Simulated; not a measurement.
# Mo_Al (+1) in a 54-atom cell of AlN (F-43m), part 3 of 3

How does the lattice of AlN (F-43m) respond to Mo_Al at charge +1, and which states lie at the filling edge? The model is a cell of 54 host atoms with 1 Al taken out and 1 Mo put in.

Plane-wave PAW DFT, r2SCAN; relaxation and single points of a defect supercell at fixed charge in a uniform background.

So far. Step 2 (Relaxation, r2SCAN): After 60 cycles the residual stands at 0.45, against 0.48 at cycle 31 and a least value of 0.095. The cap of 60 cycles in the input ended the loop.

### Step 4. Single point

Level of this step: plane-wave PAW DFT, r2SCAN; single point of a charged defect supercell on the structure relaxed with r2SCAN; PAW set soft_1.

The relaxed structure is kept and the sampling changed to a 2×2×2 shifted mesh. This run also reports how far each state near the gap is spread.

The sampling is now a 2×2×2 shifted mesh.

File qp1.point/input.yaml:

```yaml
crystal:
  checkpoint: "../qp1.relax_smeared.run"
  host: checkpoint
total_charge: 1
basis:
  ecutwfc: 500
  xc_grid: 2
hamiltonian:
  xc: r2scan
  pseudopotentials: { kind: paw, paw: { folder: soft_1 } }
kpoints:
  mp_grid: { grid: [2, 2, 2], shift: [0.5, 0.5, 0.5] }
scf:
  occupations: { method: fermi_dirac, width: 0.01 }
  max_iter: 60
output:
  forces: true
  eigenvalues: true
  charged_corrections:
    epsilon: 4.64
    static_epsilon: 8.51
    defect_position: [0.333333, 0.666667, 0.666667]
  eigenstates: { localisation: true }
  populations: true
  band_densities: [{ bands: [v1, v1] }, { bands: [c1, c1] }]
  write_density: true
  write_potential: true
  volumetric_format: npy
  elf: true
checkpoint:
  read: "../qp1.relax_smeared.run"
  write: "../qp1.point.run"
  compress: false
  write_wavefunctions: false
  write_every: 100000
```

Run with:

```console
dft run input.yaml --threads 4 --pin off --max-ram 7536MiB --backend cpu --events-out ev --progress --plain --runs-dir out
```

Numbers of over 12 decimals in the logs are rounded to 6 here.

The program printed:

```text
[...]
crystal.checkpoint: the structure is that of <dir>, a `relax` run, at its step 8: its result, under r2scan at a charge of 1 e; 54 atoms read, 0 with a starting moment; crystal.structure_sha256 for this input is
[...]
Crystal: 54 atoms, lattice volume = 563.102 Å³
Basis set: ecut = 500 eV, 14331 PW (Γ), exchange–correlation on 144×144×144 points (8 copies of the dense FFT grid, shifted against one another)
Bands: 167, of which v1, the nominal top of the filled ones, is band 113 counted from 1 (112 counted from 0)
Symmetry: 1 space group operations
[...]
k-points: 4 of 8 (time reversal used)
[...]
SCF iter   8: F=-29498.863194 eV  HF=-29498.863194 eV  |F-HF|=1.70e-9  |Δ(HF+E_count)|=   8.15e-8  Δρ=3.56e-6  dr2=4.66e-8  dr2_τ=1.03e-8  ethr=4.42e-11  ⟨swp⟩=16.8  Hψ=4457  notcnv=0
SCF 1 converged in 8 iterations: F = -29498.863194 eV  dr2 = 4.66e-8
[...]
SCF converged after 8 iterations
Free energy (F): -29498.863194 eV
[...]
Internal energy: -29498.853263 eV  (E = F + TS)
E sigma→0 (E₀):  -29498.858229 eV
Entropy (-TS):   -0.009931 eV (-0.184 meV/atom)
Fermi energy:    10.221674 eV
[...]
--- Forces (eV/Å), atoms counted from 1 ---
  atom   1  Al     0.03835411     0.05088943     0.05171043
  atom   2  N     -0.04309655    -0.03926675    -0.04089451
  [... 10 atoms left out ...]
  atom  13  Al     0.03420914     0.01429433     0.03460983
  [... 4 atoms left out ...]
  atom  18  N     -0.10226141    -0.07577754    -0.07723399
  [... 4 atoms left out ...]
  atom  23  Al     0.02752441     0.04029321     0.02463332
  [... 1 atom left out ...]
  atom  25  Al     0.01378619     0.03274752     0.03476632
  [... 4 atoms left out ...]
  atom  30  N     -0.07615518    -0.10254846    -0.07751317
  atom  31  Al     0.02722668     0.02709097     0.03977413
  [... 2 atoms left out ...]
  atom  34  N     -0.07620614    -0.07682544    -0.10119227
  atom  35  Mo     0.11188611     0.11129188     0.10868880
  atom  36  N      0.00233839     0.00219495     0.00154699
  [... 16 atoms left out ...]
  atom  53  Al     0.03848380     0.02657003     0.02396029
  [... 1 atom left out ...]
  max |Σ_I F_I| component: 2.97e-2 eV/Å
--- Charged-cell corrections in eV (Makov–Payne, q = +1.000 e, ε = 4.640 of the electrons, 8.510 with the ions) ---
[...]
E_corr1          = +0.542727  (monopole, q²α_M/2εL)
  F Makov-Payne    = n/a  (the rows are of the electrons' constant alone; dft place-levels tells what screens the charge)
[...]
--- Band table (eV) ---
[...]
[... further k-points left out ...]
--- Löwdin populations: 54 sites ---
  site symbol       q [e]
     0     Al      1.8774
     1      N      6.0393
  [... 10 atoms left out ...]
    12     Al      1.8932
  [... 4 atoms left out ...]
    17      N      5.8666
  [... 4 atoms left out ...]
    22     Al      1.8914
  [... 1 atom left out ...]
    24     Al      1.8932
  [... 4 atoms left out ...]
    29      N      5.8665
    30     Al      1.8914
  [... 2 atoms left out ...]
    33      N      5.8665
    34     Mo     12.9118
    35      N      5.8733
  [... 16 atoms left out ...]
    52     Al      1.8914
  [... 1 atom left out ...]
  spilling = 0.007503 (of n_electrons = 226.000000)
--- Band densities, each state counted as filled ---
  window                                       electrons  max residual (eV)  cut levels
  bands: [v1, v1]                               2.000000             3.9e-9           1
  bands: [c1, c1]                               2.000000             8.4e-7           1
```

The job ended after 47 s (4 threads of Arm Neoverse V1, shared host; peak memory 2.6 GiB; 3.1 min of CPU time).

Under r2SCAN at a 2×2×2 shifted mesh the largest force component on this structure is 0.11 eV/Å, so it isn't at rest in these settings.

States next to the filling edge at the first k-point, on the run's own zero (eigenstates.tsv). The participation number counts the atoms that a state is spread over, of 54; bands count from 0.

| spin | band | energy (eV) | occupation | participation | largest share on | share |
| --- | --- | --- | --- | --- | --- | --- |
| both | 108 | 6.758 | 2.00 | 31.3 | N38 | 0.05 |
| both | 109 | 6.758 | 2.00 | 31.3 | N38 | 0.05 |
| both | 110 | 6.990 | 2.00 | 26.2 | N44 | 0.07 |
| both | 111 | 6.990 | 2.00 | 26.2 | N40 | 0.07 |
| both | 112 | 10.156 | 2.00 | 2.6 | Mo35 | 0.61 |
| both | 113 | 10.156 | 2.00 | 2.6 | Mo35 | 0.61 |
| both | 114 | 11.207 | 0.00 | 6.6 | Mo35 | 0.36 |
| both | 115 | 11.375 | 0.00 | 6.6 | Mo35 | 0.36 |
| both | 116 | 11.375 | 0.00 | 6.6 | Mo35 | 0.36 |
| both | 117 | 12.309 | 0.00 | 47.9 | Mo35 | 0.05 |
| both | 118 | 12.408 | 0.00 | 46.7 | Al37 | 0.04 |

Löwdin populations of the atoms near the centre, and their excess over far atoms of the same element, which can also hold differences between inequivalent host sites (the log counts sites from 0):

| atom | distance from the centre (Å) | electrons | excess |
| --- | --- | --- | --- |
| Mo35 | 0.03 | 12.912 | - |
| N36 | 1.96 | 5.873 | -0.168 |
| N30 | 1.97 | 5.866 | -0.175 |
| N18 | 1.97 | 5.867 | -0.174 |
| N34 | 1.98 | 5.867 | -0.175 |
| Al31 | 3.12 | 1.891 | 0.014 |
| Al25 | 3.12 | 1.893 | 0.016 |
| Al53 | 3.12 | 1.891 | 0.014 |

Electrostatic potential energy in the ac plane at fractional y = 0.667, through the centre, with atoms of Al and Mo within 0.45 Å of it. With pseudopotentials it is smooth inside the atoms' cores, unlike the true potential.

Ten even steps from '0' (-20 eV) to '9' (16 eV), each cell a mean:
```
86367764785478754884478745
43357876443467875443478864
65577887755678887655678887
77677777777678888876788888
76457655676467766775477767
56556510136546643465456534
54667400002667535645666446
95477600000377637984677559
96367730000157754884477646
44367763000057775444477764
55577877532367887655678877
77678877776677778876778778
76457776776567766775477766
56546644456456643465457534
54667635645667635645667446
96477746984577637974677549
97467754795478754895478646
44357875454467875454477764
65567887654578887654577877
77678877776778888876778778
76457766776467766775477666
46546643456446643466456433
54667645754667536645666447
95478746994577648974687549
```
Columns run along a (9.3 Å; values clipped at the 3rd and 97th percentile), rows up along c (9.3 Å). Atoms in or near the plane, at fractional coordinates: Al at (0.00, 0.00), Al at (0.00, 0.33), Al at (0.00, 0.66), Al at (0.33, 0.00), Al at (0.33, 0.33), Mo at (0.33, 0.66), Al at (0.67, 0.00), Al at (0.67, 0.33), Al at (0.67, 0.66).

ELF in the ac plane at fractional y = 0.667, through the centre, with atoms of Al and Mo within 0.45 Å of it. It is the smooth field of the valence electrons, not physical close to the nuclei.

Values, 13 rows by 16 columns, each cell a mean:
```
0.13 0.16 0.28 0.29 0.13 0.11 0.14 0.24 0.29 0.19 0.09 0.11 0.19 0.29 0.24 0.10
0.71 0.72 0.41 0.10 0.14 0.54 0.75 0.59 0.23 0.11 0.47 0.74 0.68 0.35 0.10 0.32
0.73 0.79 0.69 0.23 0.22 0.34 0.70 0.78 0.69 0.26 0.42 0.78 0.79 0.76 0.39 0.27
0.36 0.74 0.69 0.34 0.63 0.59 0.44 0.63 0.78 0.44 0.08 0.50 0.78 0.80 0.62 0.05
0.05 0.20 0.37 0.19 0.54 0.57 0.65 0.28 0.37 0.26 0.05 0.06 0.31 0.50 0.40 0.05
0.54 0.55 0.31 0.10 0.13 0.36 0.43 0.21 0.08 0.11 0.37 0.56 0.49 0.22 0.10 0.26
0.74 0.81 0.74 0.42 0.17 0.45 0.62 0.61 0.45 0.18 0.48 0.78 0.80 0.68 0.27 0.31
0.53 0.80 0.80 0.76 0.20 0.33 0.76 0.79 0.79 0.39 0.19 0.68 0.80 0.81 0.62 0.10
0.08 0.40 0.63 0.64 0.16 0.07 0.28 0.61 0.65 0.39 0.05 0.14 0.52 0.65 0.54 0.05
0.30 0.30 0.21 0.16 0.14 0.25 0.29 0.24 0.17 0.14 0.21 0.29 0.27 0.20 0.15 0.17
0.74 0.81 0.65 0.26 0.21 0.65 0.81 0.73 0.38 0.13 0.49 0.79 0.79 0.54 0.17 0.33
0.67 0.80 0.80 0.70 0.19 0.50 0.80 0.79 0.77 0.33 0.32 0.76 0.79 0.80 0.53 0.17
0.18 0.63 0.75 0.74 0.18 0.10 0.46 0.74 0.76 0.41 0.06 0.31 0.71 0.76 0.61 0.05
```
Columns run along a (9.3 Å), rows up along c (9.3 Å). Atoms in or near the plane, at fractional coordinates: Al at (0.00, 0.00), Al at (0.00, 0.33), Al at (0.00, 0.66), Al at (0.33, 0.00), Al at (0.33, 0.33), Mo at (0.33, 0.66), Al at (0.67, 0.00), Al at (0.67, 0.33), Al at (0.67, 0.66).

Valence density in the ac plane at fractional y = 0.667, through the centre, with atoms of Al and Mo within 0.45 Å of it. It is the smooth field of the valence electrons, not physical close to the nuclei.

Values in e/Å³, 13 rows by 16 columns, each cell a mean:
```
0.1 0.1 0.2 0.1 0.1 0.1 0.1 0.2 0.1 0.1 0.1 0.1 0.2 0.1 0.1 0.1
0.4 0.5 0.2 0.1 0.1 0.3 0.5 0.4 0.1 0.1 0.2 0.5 0.4 0.2 0.1 0.2
0.5 1.0 0.7 0.4 0.6 0.5 0.8 1.0 0.5 0.2 0.2 0.7 1.1 0.6 0.2 0.2
0.2 0.6 0.7 0.9 3.7 4.2 1.5 0.8 0.6 0.3 0.1 0.3 0.8 0.7 0.4 0.1
0.1 0.2 0.2 0.4 2.9 6.3 4.1 0.6 0.2 0.2 0.1 0.1 0.2 0.2 0.2 0.1
0.3 0.3 0.2 0.1 0.3 1.4 1.8 0.5 0.1 0.1 0.2 0.3 0.3 0.1 0.1 0.2
0.5 1.0 0.6 0.2 0.1 0.3 0.7 0.7 0.3 0.1 0.2 0.7 0.9 0.4 0.2 0.2
0.3 0.9 1.0 0.5 0.2 0.2 0.6 1.0 0.6 0.2 0.2 0.5 1.0 0.9 0.3 0.1
0.1 0.3 0.4 0.3 0.1 0.1 0.2 0.4 0.4 0.2 0.1 0.1 0.3 0.4 0.3 0.1
0.2 0.2 0.1 0.1 0.1 0.2 0.2 0.2 0.1 0.1 0.2 0.2 0.2 0.1 0.1 0.1
0.5 0.7 0.4 0.1 0.1 0.3 0.7 0.5 0.2 0.1 0.2 0.6 0.7 0.3 0.1 0.2
0.4 1.1 1.0 0.4 0.2 0.3 0.9 1.2 0.6 0.2 0.2 0.6 1.2 0.8 0.3 0.1
0.1 0.4 0.6 0.4 0.1 0.1 0.3 0.6 0.5 0.2 0.1 0.2 0.5 0.6 0.3 0.1
```
Columns run along a (9.3 Å), rows up along c (9.3 Å). Atoms in or near the plane, at fractional coordinates: Al at (0.00, 0.00), Al at (0.00, 0.33), Al at (0.00, 0.66), Al at (0.33, 0.00), Al at (0.33, 0.33), Mo at (0.33, 0.66), Al at (0.67, 0.00), Al at (0.67, 0.33), Al at (0.67, 0.66).

### Step 5. Summary of results

```yaml
charge: +1
total_moment: none, the run has no spin polarisation
energy_over_the_lowest_state_of_this_charge_uncorrected: 1.01 eV
energy_gained_in_the_first_finished_relaxation_of_this_state_as_set_up: 1.78 eV, from the randomly displaced start
largest_displacement_from_the_ideal_sites: 0.08 Å
neighbours_of_mo35: N 1.97, N 1.97, N 1.97, N 1.98, Al 3.12, Al 3.12, Al 3.12, Al 3.13, Al 3.13, Al 3.13, Al 3.13, Al 3.13, Al 3.13, Al 3.14 Å
correction_by_place_levels_image_charge_and_alignment_r2scan: 0.66 eV
move_of_mo35_off_its_site: 0.03 Å
states_at_the_filling_edge: filled in part
```

**Reading.** At charge +1 the cell relaxes by 1.78 eV from its start (a figure that depends in part on that start) in its first finished relaxation; after the last one (r2SCAN) atoms stand up to 0.08 Å from the ideal sites. place-levels (r2SCAN) holds charge +1 at 2 μB (lowest) and 0 μB (1.00 eV over the lowest), and puts (+2/+1) at 1.35 eV and (+1/0) at 3.11 eV above the valence top, with a gap of 3.92 eV. Another run of this charge, with another spin or start, lies 1.01 eV lower under r2SCAN at a 2×2×2 shifted mesh, so this is not the ground state. The energy fell by 1.785 eV from the randomly displaced start; against the sites as typed, N30 ends farthest off, by 0.08 Å, once the mean shift is taken out. Under r2SCAN at a 2×2×2 shifted mesh, some levels at the filling edge are filled in part, under a smearing of 0.01 eV. Fixed occupations did not converge here, and a width of 0.01 eV did. Keep in mind: r2SCAN makes the gap too small and tends to spread out bound carriers; force components of up to 0.11 eV/Å remain in a run at the final settings.

[Logs are printed without paths, hosts, clocks, repeated set-up lines and the standing remarks that a program may print on its own settings, such as how far it seeks lower states.]

[Hosts, paths, dates, database ids (printed as entryN), source tags and the programs' standing remarks are cut or masked in the printed files.]

[A defect's name tells the site on which it was built; relaxed atoms can leave that site.]

[For some hosts the program warned that the k-mesh of the response run may be too coarse for force constants and the static dielectric constant; such warnings are not shown here.]
